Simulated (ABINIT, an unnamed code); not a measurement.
Two runs on Li2HN (R3m).

Symmetry: R3m, No. 160, trigonal system. The conventional cell has a = 3.603 Å, b = 3.603 Å, c = 9.097 Å, α = 90.00°, β = 90.00°, γ = 120.00°. Nearest to Li lie 1 H at 1.76 Å and 3 N at 2.09 Å. Li has 4 N at 2.07 to 2.29 Å and 3 H at 2.08 Å nearest. Nearest to H lie 1 N at 1.03 Å and 4 Li at 1.76 to 2.08 Å. Nearest to N lie 1 H at 1.03 Å and 7 Li at 2.07 to 2.29 Å. Farther neighbours and most contacts between anions are not listed.

```
Li H N
1.0
     1.80155    1.04013    3.03234
    -1.80155    1.04013    3.03234
     0.00000   -2.08025    3.03234
Li H N
2 1 1
Direct
  0.28221 0.28221 0.28221
  0.74725 0.74725 0.74725
  0.08852 0.08852 0.08852
  0.97503 0.97503 0.97503
```

The cell and positions are those that the Materials Project relaxed with its own functionals (PBE, PBE+U or r2SCAN), kept fixed.

The first (ABINIT, G0W0 on PBEsol, norm-conserving files, 4×4×4 mesh, 37 bands, screening to 114.3 eV, Godby-Needs plasmon pole) moved the gap on the mesh from 2.41 eV to 3.94 eV.

Q: What gap does the second give (unnamed code, G0W0 on PBEsol, PAW, 4×4×4 mesh, 37 bands, screening to 114.29 eV, contour deformation)?

3.95 eV, that is +0.01 eV from the first. These two treatments agree here; that need not hold for other pole counts or grids.

In the G0W0 run levels were corrected at 1 k point alone, so a gap called «on the mesh» is the least over those, and an edge elsewhere would be missed.

The 4×4×4 mesh is coarse for this cell (its supercell is 15 Å along the shortest edge). The RPA ε∞ on it, from the PBEsol start, is 3.62 and 3.68; such meshes misread the long-range screening, most where the gap is narrow.

Measured cost (PBEsol, Li2HN, 4 atoms), on 1 thread of Intel Xeon Platinum 8559C (Emerald Rapids), shared host:

| program | run | k-mesh | cutoff | empty bands | screening cutoff | frequencies | wall time |
| --- | --- | --- | --- | --- | --- | --- | --- |
| unnamed code | G0W0 | 4×4×4 | 420 eV | 31 | 114.3 eV | contour deformation | 2.5 s |

Each time is that of one step. Some steps read the files of earlier runs, which need not all be listed here.

[Paths, hosts, dates, memory and timing lines, banners, echoed tables and standing remarks are left out of the program output.]

[Logs are printed without paths, hosts, clocks, repeated set-up lines and the standing remarks that a program may print on its own settings, such as how far it seeks lower states.]

[Runs of the session that timed out or met a known fault of the program may be left out.]

[Hosts, paths, dates, database ids (printed as entryN), source tags and the programs' standing remarks are cut or masked in the printed files.]

[G0W0 gaps are taken among the corrected bands and points alone; a level outside them can change the order at an edge.]

[Where the unnamed code stands beside ABINIT at settings called matched, ABINIT's density can come from a denser mesh and the files from another edition; pairs whose starting gaps differed by over 0.03 eV were left out, so agreement reads better than it is.]
